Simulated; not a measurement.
## Formation energy and levels of the hydrogen interstitial H_i (8-fold void) in SiO2 (P3_121)

Charge states of H_i (8-fold void) in SiO2 (P3_121), set against the band edges. Model: a cell of 72 host atoms with 1 H put in.

Main program and level: unnamed code; place-levels on r2SCAN runs: charge-transition levels and formation energies with image-charge correction and potential alignment at the atomic sites; PAW set soft_1.

**1. Starting point**

The cell holds 73 atoms: 24 Si, 48 O and 1 H. Cell: a = 9.842 Å, b = 9.842 Å, c = 10.833 Å, α = 90.0°, β = 90.0°, γ = 120.0°. It derives from SiO2 (space group P3_121). Nearest the centre at fractional (1.000, 0.173, 0.083): H73 at 0.00 Å, O54 at 2.26 Å, O6 at 2.26 Å, O59 at 2.27 Å, O7 at 2.27 Å, O13 at 2.39 Å, O44 at 2.39 Å, Si1 at 2.47 Å.

The host's dielectric constants go in as inputs: (2.49, 2.49, 2.52) for the electrons alone, (4.64, 4.64, 4.86) with the ions, computed on the host (DFPT, PBEsol, on the r2SCAN cell), and a cell off the functional's own equilibrium shifts the ionic part.

The cell's shortest repeat is 9.8 Å.

**2. The runs of each charge state**

Levels follow from differences of total energies between charge states, each relaxed by itself.

Each atom starts 0.05 Å or so off its site in a random direction: a symmetric start keeps its symmetry, and would miss off-centre moves and Jahn–Teller distortions. Forces are taken at one point at (¼, ¼, ¼). The cell holds 1 electron more than the neutral one, with a uniform background that keeps it neutral on the whole.

The sampling was tested on the host first: at the k-points planned (1x1x1 shifted 0.25 0.25 0.25) its energy lies 0.000 eV an atom from the dense-mesh value, under the bound of 0.02 eV set for this test; that bounds the host's error, not the defect's.

One of the inputs; charge, spin and start change from state to state.

The input, qm1.relax/input.yaml:

```yaml
crystal:
  lattice:
    - [9.84220413, 0.0, 0.0]
    - [-4.92110207, 8.52359881, 0.0]
    - [0.0, 0.0, 10.83306953]
  atoms:
    - { symbol: Si, position: [0.26551436, 0.26551436, 0.0] }
    - { symbol: Si, position: [0.0, 0.23448564, 0.33333333] }
    - { symbol: Si, position: [0.23448564, 0.0, 0.16666667] }
    - { symbol: O, position: [0.13451903, 0.2066065, 0.39229212] }
    - { symbol: O, position: [0.2933935, 0.42791253, 0.05895878] }
    - { symbol: O, position: [0.07208747, 0.36548097, 0.22562545] }
    - { symbol: O, position: [0.2066065, 0.13451903, 0.10770788] }
[... 3 atom lines left out ...]
    - { symbol: Si, position: [0.0, 0.23448564, 0.83333333] }
[... 1 atom line left out ...]
    - { symbol: O, position: [0.13451903, 0.2066065, 0.89229212] }
[... 7 atom lines left out ...]
    - { symbol: Si, position: [0.23448564, 0.5, 0.16666667] }
[... 15 atom lines left out ...]
    - { symbol: Si, position: [0.76551436, 0.26551436, 0.0] }
[... 1 atom line left out ...]
    - { symbol: Si, position: [0.73448564, 0.0, 0.16666667] }
[... 3 atom lines left out ...]
    - { symbol: O, position: [0.7066065, 0.13451903, 0.10770788] }
    - { symbol: O, position: [0.86548097, 0.07208747, 0.27437455] }
[... 8 atom lines left out ...]
    - { symbol: O, position: [0.86548097, 0.07208747, 0.77437455] }
    - { symbol: O, position: [0.92791253, 0.2933935, 0.94104122] }
    - { symbol: Si, position: [0.76551436, 0.76551436, 0.0] }
[... 3 atom lines left out ...]
    - { symbol: O, position: [0.7933935, 0.92791253, 0.05895878] }
[... 12 atom lines left out ...]
    - { symbol: O, position: [0.92791253, 0.7933935, 0.94104122] }
    - { symbol: H, position: [1.0, 0.173454, 0.083333] }
  host:
    repeats: [2, 2, 2]
    atoms:
      - { symbol: Si, position: [0.53102872, 0.53102872, 0.0] }
      - { symbol: Si, position: [0.0, 0.46897128, 0.66666667] }
      # ... 7 more atoms of the perfect host
total_charge: -1
basis:
  ecutwfc: 500
  xc_grid: 2
hamiltonian:
  xc: r2scan
  pseudopotentials: { kind: paw, paw: { folder: soft_1 } }
kpoints:
  mp_grid: { grid: [1, 1, 1], shift: [0.25, 0.25, 0.25] }
scf:
  occupations: { method: fixed }
  max_iter: 100
output:
  forces: true
  charged_corrections:
    epsilon: [2.49, 2.49, 2.52]
    static_epsilon: [4.64, 4.64, 4.86]
    defect_position: [1.0, 0.173454, 0.083333]
relax:
  f_tol: 0.02
  max_steps: 80
  random_displacement: { amplitude: 0.05, seed: 4831 }
checkpoint:
  write: "../qm1.relax.run"
  compress: false
  write_wavefunctions: true
  write_every: 100000
```

Started as:

```
> dft run input.yaml --threads 4 --pin off --max-ram 15073MiB --backend cpu --events-out ev --progress --plain --runs-dir out
```

The relaxed structure is kept and the sampling changed to a 2×2×2 shifted mesh.

The run of this state that the levels use, under r2SCAN:

The input, qm1.point/input.yaml:

```yaml
crystal:
  checkpoint: "../qm1.relax.run"
  host: checkpoint
total_charge: -1
basis:
  ecutwfc: 500
  xc_grid: 2
hamiltonian:
  xc: r2scan
  pseudopotentials: { kind: paw, paw: { folder: soft_1 } }
kpoints:
  mp_grid: { grid: [2, 2, 2], shift: [0.5, 0.5, 0.5] }
scf:
  occupations: { method: fermi_dirac, width: 0.01 }
  max_iter: 100
output:
  forces: true
  eigenvalues: true
  charged_corrections:
    epsilon: [2.49, 2.49, 2.52]
    static_epsilon: [4.64, 4.64, 4.86]
    defect_position: [1.0, 0.173454, 0.083333]
  eigenstates: { localisation: true }
  populations: true
  band_densities: [{ bands: [v1, v1] }, { bands: [c1, c1] }]
  write_density: true
  write_potential: true
  volumetric_format: npy
  elf: true
checkpoint:
  read: "../qm1.relax.run"
  write: "../qm1.point.run"
  compress: false
  write_wavefunctions: false
  write_every: 100000
```

Relaxations under r2SCAN at one point at (¼, ¼, ¼); times on 4 threads of Arm Neoverse V1, shared host:

```csv
charge,moment (μB),occupations,outcome,steps,largest displacement against the far atoms (Å),time
−1,0,fixed,converged,18,0.59,5.1 min
0,1,fixed,converged,6,0.09,4.7 min
+1,0,fixed,converged,15,1.53,4.6 min
```

Single points under r2SCAN at a 2×2×2 shifted mesh; times on 4 threads of Arm Neoverse V1, shared host:

```csv
charge,moment (μB),occupations,outcome,time
−1,0,fermi-dirac,converged,2 min
0,1,fermi-dirac,converged,4.1 min
+1,0,fermi-dirac,converged,1.9 min
```

Distances (Å) from H73 to the nearest atoms after relaxation with r2SCAN:

```csv
charge,moment (μB),1.,2.,3.,4.,5.,6.
−1,0,Si 1.52,O 2.20,O 2.23,O 2.33,O 2.51,O 2.52
0,1,O 2.32,O 2.32,O 2.37,O 2.37,O 2.41,O 2.42
+1,0,O 0.99,O 2.02,Si 2.24,Si 2.34,O 2.58,Si 2.63
```

**3. Levels against the band edges, r2SCAN**

A charged cell interacts with its images and the background, and its potential has another zero than the host's. place-levels removes the first by a point-charge model, screened by the static dielectric constant since the ions have relaxed around the charge, and the second by comparing potentials at atoms far from the defect.

The host is a run of the defect-free crystal in the same cutoffs, grids and k-points, so that basis and sampling errors cancel in part in the differences. The host is run in a cell of 9 atoms on a matching mesh. Its band edges are searched through the zone by a band path, so the gap is smaller than, or equal to, that on the mesh. Chemical potentials are energies per atom of H (H2 molecule), run with the same functional and cutoff.

The input, levels.point.yaml:

```yaml
host:
  run: host.point.run
states: [qm1.point.run, q0_M1.point.run, qp1.point.run]
geometry_from:
  qm1.point.run: qm1.relax.run
  q0_M1.point.run: q0_M1.relax.run
  qp1.point.run: qp1.relax.run
  host.point.run: host.relax.run
chemical_potentials:
  H:
    energy: -15.945394
    dataset: "<sha256 of the dataset>"
epsilon: [2.49, 2.49, 2.52]
static_epsilon: [4.64, 4.64, 4.86]
vertical:
  - { from: qm1.point.run, to: qm1.point_neutral.run }
  - { from: qp1.point.run, to: qp1.point_neutral.run }
```

Started as:

```
> dft place-levels levels.point.yaml -- --threads 4 --pin off --max-ram 15073MiB
```

Numbers of over 12 decimals in the logs are rounded to 6 here.

The program printed:

```text
[... repeated set-up lines and file paths are left out, and long positions are rounded to six places ...]
(+1/0) 4.392 eV above the valence edge, 2.210 eV under the conduction edge; not on the lower envelope
(0/-1) 3.835 eV above the valence edge, 2.767 eV under the conduction edge; not on the lower envelope
(+1/-1) 4.113 eV above the valence edge, 2.488 eV under the conduction edge: charges between them are lowest nowhere
formation energy of charge +1: -1.751 eV with the Fermi level at the valence edge
formation energy of charge 0: +2.641 eV with the Fermi level at the valence edge
formation energy of charge -1: +6.476 eV with the Fermi level at the valence edge
vertical -1 to 0: no energy, since no alignment is typed
  the change from vertical[0].from (qm1.point.run) to vertical[0].to (qm1.point_neutral.run): by its potential at epsilon [2.49, 2.49, 2.52] it stands at 0.148 0.227 0.047, with an rms radius of about 1.4 Å (0.8 0.5 1.0 Å across the planes of the cell's [...]
vertical +1 to 0: no energy, since no alignment is typed
  the change from vertical[1].from (qp1.point.run) to vertical[1].to (qp1.point_neutral.run): by its potential at epsilon [2.49, 2.49, 2.52] it stands at 0.982 0.281 0.990, with an rms radius of about 4.3 Å (2.5 2.0 2.8 Å across the planes of the cell's [...]
  edges by r2scan, gap 6.602 eV; the host is sampled to repeats of 19.68 Å
  the defect's cells are sampled to repeats of 19.68 Å, like sampling
  charge +1: -42742.1090 eV with its correction of +0.439 eV, at epsilon [4.64, 4.64, 4.86], aligned at sites: -0.0090 eV, mean over 40 atomic sites at or beyond 4.92 Å from the defect at [1.0000, 0.1735, 0.0833], with -0.000454 for the charge's moments and [...]
  charge 0: +0.000 eV for its dipole among its images, +0.000 omitted
  charge -1: -42729.8616 eV with its correction of +0.359 eV, at epsilon [4.64, 4.64, 4.86], aligned at sites: +0.0885 eV, mean over 40 atomic sites at or beyond 4.92 Å from the defect at [1.0000, 0.1735, 0.0833], with +0.013138 for the charge's moments and [...]
  of states[2] (qp1.point.run): it parts from the run at its places by a charge that spreads by about 2.5 Å along one vector (1.5 Å or more is wide), by its potential at epsilon [2.49, 2.49, 2.52], taken for that of held ions (one typed too small widens it), [...]
  of states[1] (q0_M1.point.run): its displacements don't fall off away from the defect: farther atoms stand 0.03 Å off the host's places. [...]
  of states[0] (qm1.point.run): its alignment with the host at atomic sites is doubtful: the mean over the far sites moves by -0.0696 eV from their farther parts to their nearer, more than 0.05 eV. [...]
  of vertical[0].from (qm1.point.run): its displacements don't fall off away from the defect: farther atoms stand 0.089 Å off the host's places. [...]
  of vertical[0].to (qm1.point_neutral.run): its displacements don't fall off away from the defect: farther atoms stand 0.089 Å off the host's places. [...]
  of vertical[1].from (qp1.point.run): its displacements don't fall off away from the defect: farther atoms stand 0.07 Å off the host's places. [...]
  of vertical[1].to (qp1.point_neutral.run): its displacements don't fall off away from the defect: farther atoms stand 0.07 Å off the host's places. [...]
```

Run time: 0.33 s. Hardware: 4 threads of Arm Neoverse V1, shared host.

Under r2SCAN the gap is 6.60 eV, (+1/0) 4.39, (0/−1) 3.83 eV; the steps are inverted, so the lowest state changes at (+1/−1) 4.11 eV.

Levels between the charges placed, in eV above the valence top:

```csv
,gap (eV),(+1/0),(0/−1)
r2SCAN,6.60,4.39,3.83
```

Corrections by state:

```csv
charge,moment (μB),image terms and alignment (eV),band filling (eV),ε used,"over the lowest of its charge, as the program ranks them, band filling apart (eV)"
+1,0.0,0.439,-,"principal values (4.64, 4.64, 4.86)",0.000
0,1.0,0.000,-,-,0.000
−1,0.0,0.359,-,"principal values (4.64, 4.64, 4.86)",0.000
```

The charged structures listed were also run neutral, and place-levels reads from each pair, by the potential or the spins, how wide the charge is by which they differ; that can be the carrier of either run.

```csv
charge,rms radius (Å),spread where it is widest against the cell (Å),wide from (Å),reading
+1,4.3,2.49,1.48,wide
−1,1.4,0.79,1.48,narrow
```

The neutral runs of these pairs need not share the spin of the lowest neutral state, and very wide values only mean spread over the cell.

From the program's caveats on the states, each cut to its opening words:

- charge +1: it parts from the run at its places by a charge that spreads by about 2.5 Å along one vector (1.5 Å or more is wide), by its potential at epsilon [2.49, 2.49, [...]
- charge +1: its displacements don't fall off away from the defect: farther atoms stand 0.07 Å off the host's places
- charge 0 (1 μB): its displacements don't fall off away from the defect: farther atoms stand 0.03 Å off the host's places
- charge 0 (1 μB): flagged: stability check not made
- charge −1: its alignment with the host at atomic sites is doubtful: the mean over the far sites moves by -0.0696 eV from their farther parts to their nearer, more than [...]
- charge −1: its displacements don't fall off away from the defect: farther atoms stand 0.089 Å off the host's places

The host's formation energy from the elements is -3.018 eV per atom; it sets how far the chemical potentials can move.

Limit set by the element alone; other compounds of these elements are not counted. Chemical potentials from the elements' reference states: O 0.00 eV, Si -9.06 eV, H 0.00 eV. Formation energies (O-rich), with the Fermi level at the valence top and at the conduction bottom (gap 6.60 eV):

```csv
charge,at valence top (eV),at conduction bottom (eV),correction included (eV)
+1,-1.75,4.85,0.44
0,2.64,2.64,0.00
−1,6.48,-0.13,0.36
```

Fermi level (eV), lowest formation energy (eV) and a bar from the least value:
```
     0.00      -1.75 
     0.60      -1.15 ####
     1.20      -0.55 #########
     1.80       0.05 #############
     2.40       0.65 ##################
     3.00       1.25 ######################
     3.60       1.85 ###########################
     4.20       2.27 ##############################
     4.80       1.67 ##########################
     5.40       1.07 #####################
     6.00       0.47 #################
     6.60      -0.13 ############
```

Limit set by the element alone; other compounds of these elements are not counted. Chemical potentials from the elements' reference states: Si 0.00 eV, O -4.53 eV, H 0.00 eV. Formation energies (Si-rich), with the Fermi level at the valence top and at the conduction bottom (gap 6.60 eV):

```csv
charge,at valence top (eV),at conduction bottom (eV),correction included (eV)
+1,-1.75,4.85,0.44
0,2.64,2.64,0.00
−1,6.48,-0.13,0.36
```

(Fermi level (eV), lowest formation energy (eV)): (0.00, -1.75), (0.60, -1.15), (1.20, -0.55), (1.80, 0.05), (2.40, 0.65), (3.00, 1.25), (3.60, 1.85), (4.20, 2.27), (4.80, 1.67), (5.40, 1.07), (6.00, 0.47), (6.60, -0.13)

**4. The same at the relaxations' own k-points**

The relaxations' own energies give the levels at their sampling, for comparison.

The input, levels.relax_mesh.yaml:

```yaml
host:
  run: host.relax.run
states: [qm1.relax.run, q0_M1.relax.run, qp1.relax.run]
chemical_potentials:
  H:
    energy: -15.945394
    dataset: "<sha256 of the dataset>"
```

Started as:

```
> dft place-levels levels.relax_mesh.yaml -- --threads 4 --pin off --max-ram 15073MiB
```

The program printed:

```text
[...]
formation energy of charge +1: -1.752 eV with the Fermi level at the valence edge
formation energy of charge 0: +2.643 eV with the Fermi level at the valence edge
formation energy of charge -1: +6.479 eV with the Fermi level at the valence edge
  edges by r2scan, gap 6.602 eV; the host is sampled to repeats of 14.64 Å
[... the lines on each state left out ...]
```

Run time: 0.1 s. Hardware: 4 threads.

Levels between neighbouring charges, in eV above the valence top:

```csv
,gap (eV),(+1/0),(0/−1)
"one point at (¼, ¼, ¼)",6.60,4.40,3.84
a 2×2×2 shifted mesh,6.60,4.39,3.83
```

Going from one point at (¼, ¼, ¼) to a 2×2×2 shifted mesh moves the levels that carry no band-filling term by up to 0.00 eV and formation energies against the elements by up to 0.00 eV.

**5. Levels against the band edges, PBEsol**

PBEsol on the same structure is run to see how far the result rests on the functional, though not on the errors that semilocal functionals share; the sampling changes too, to one point at (¼, ¼, ¼), so differences hold both changes.

The input, qm1.pbesol/input.yaml:

```yaml
crystal:
  checkpoint: "../qm1.relax.run"
  host: checkpoint
total_charge: -1
basis:
  ecutwfc: 420
  xc_grid: 2
hamiltonian:
  xc: pbesol
  pseudopotentials: { kind: paw, paw: { folder: soft_1 }, xc_functional: pbe }
kpoints:
  mp_grid: { grid: [1, 1, 1], shift: [0.25, 0.25, 0.25] }
scf:
  occupations: { method: fermi_dirac, width: 0.01 }
  max_iter: 100
output:
  forces: true
  eigenvalues: true
  charged_corrections:
    epsilon: [2.49, 2.49, 2.52]
    static_epsilon: [4.64, 4.64, 4.86]
    defect_position: [1.0, 0.173454, 0.083333]
checkpoint:
  write: "../qm1.pbesol.run"
  compress: false
  write_wavefunctions: false
  write_every: 100000
```

Wall time 24 s (4 threads); peak memory 1.5 GiB; 90 s of CPU time.

The input, levels.pbesol.yaml:

```yaml
host:
  run: host.pbesol.run
  levels_from: { run: edges.pbesol.run }
states: [qm1.pbesol.run, q0_M1.pbesol.run, qp1.pbesol.run]
geometry_from:
  qm1.pbesol.run: qm1.relax.run
  q0_M1.pbesol.run: q0_M1.relax.run
  qp1.pbesol.run: qp1.relax.run
  host.pbesol.run: host.relax.run
chemical_potentials:
  H:
    energy: -15.609228
    dataset: "<sha256 of the dataset>"
```

Started as:

```
> dft place-levels levels.pbesol.yaml -- --threads 4 --pin off --max-ram 15073MiB
```

The program printed:

```text
[...]
formation energy of charge +1: -1.682 eV with the Fermi level at the valence edge
formation energy of charge 0: +2.592 eV with the Fermi level at the valence edge
formation energy of charge -1: +5.908 eV with the Fermi level at the valence edge
  edges by pbesol of host.levels_from (edges.pbesol.run), its mesh sampled to repeats of 27.08 Å (the valence edge +0.052 eV and the conduction edge -0.817 eV from those of the host's own run), gap 5.827 eV; the host is sampled to repeats of 14.64 Å
[... the lines on each state left out ...]
```

Wall time 0.21 s (4 threads).

Under PBEsol the gap is 5.83 eV, (+1/0) 4.27, (0/−1) 3.32 eV; the steps are inverted, so the lowest state changes at (+1/−1) 3.80 eV.

**6. Side by side**

Levels between neighbouring charges, in eV above each run's own valence top:

```csv
,gap (eV),(+1/0),(0/−1),CPU time a state at this stage (restarts are quicker than cold starts)
"r2SCAN, 2×2×2 shifted mesh",6.60,4.39,3.83,10 min
"PBEsol on r2SCAN structures, (¼, ¼, ¼)",5.83,4.27,3.32,2.2 min
```

**7. Results**

```yaml
gap_of_the_host: 6.60 eV (r2SCAN)
level_plus_1_over_0: 4.39 eV above the valence top, not a change between lowest states
level_0_minus_1: 3.83 eV above the valence top, not a change between lowest states
level_plus_1_minus_1: 4.11 eV above the valence top
lowest_of_the_charges_placed_just_above_the_valence_top_0p02_ev: +1
lowest_of_the_charges_placed_just_below_the_conduction_bottom_0p02_ev: −1
lowest_formation_energy_at_mid_gap_of_the_charges_run_o_rich: 1.55 eV
lowest_formation_energy_at_mid_gap_of_the_charges_run_si_rich: 1.55 eV
```

**Reading.** Of the charges placed (−1, 0 and +1), the lowest changes at 4.11 eV (+1/−1) above the valence top, in a gap of 6.60 eV. (+1/−1) passes over charge 0, which lies 0.28 eV above the two there; a lower structure or spin state of it, if missed, would change that. Charges above +1 and below −1 were not placed, so these runs say nothing of levels that involve them. States placed: +1 at 0 μB; 0 at 1 μB; −1 at 0 μB. Other spin states or structures, where not listed, weren't placed. At charge +1 the atom put in ends up to 1.5 Å from its starting place, so the name tells the start alone and the levels can join different sites. H is taken at its element; compounds, which aren't counted here, bound the chemical potentials and would shift these formation energies. Going from one point at (¼, ¼, ¼) to a 2×2×2 shifted mesh moves the levels that carry no band-filling term by up to 0.00 eV and formation energies against the elements by up to 0.00 eV. The program doubts the alignment of potentials for at least one state, a sign that the cell is small. What this leaves open: r2SCAN makes the gap too small and tends to spread out bound carriers; where a gas molecule sets a chemical potential or the host's formation energy, its binding is uncorrected.

[Logs are printed without paths, hosts, clocks, repeated set-up lines and the standing remarks that a program may print on its own settings, such as how far it seeks lower states.]

[Hosts, paths, dates, database ids (printed as entryN), source tags and the programs' standing remarks are cut or masked in the printed files.]

[Where a table of states has a column of steps, it counts the stored structures, which are thinned; the runs took as many ionic steps or more.]

[A defect's name tells the site on which it was built; relaxed atoms can leave that site.]

[For some hosts the program warned that the k-mesh of the response run may be too coarse for force constants and the static dielectric constant; such warnings are not shown here.]
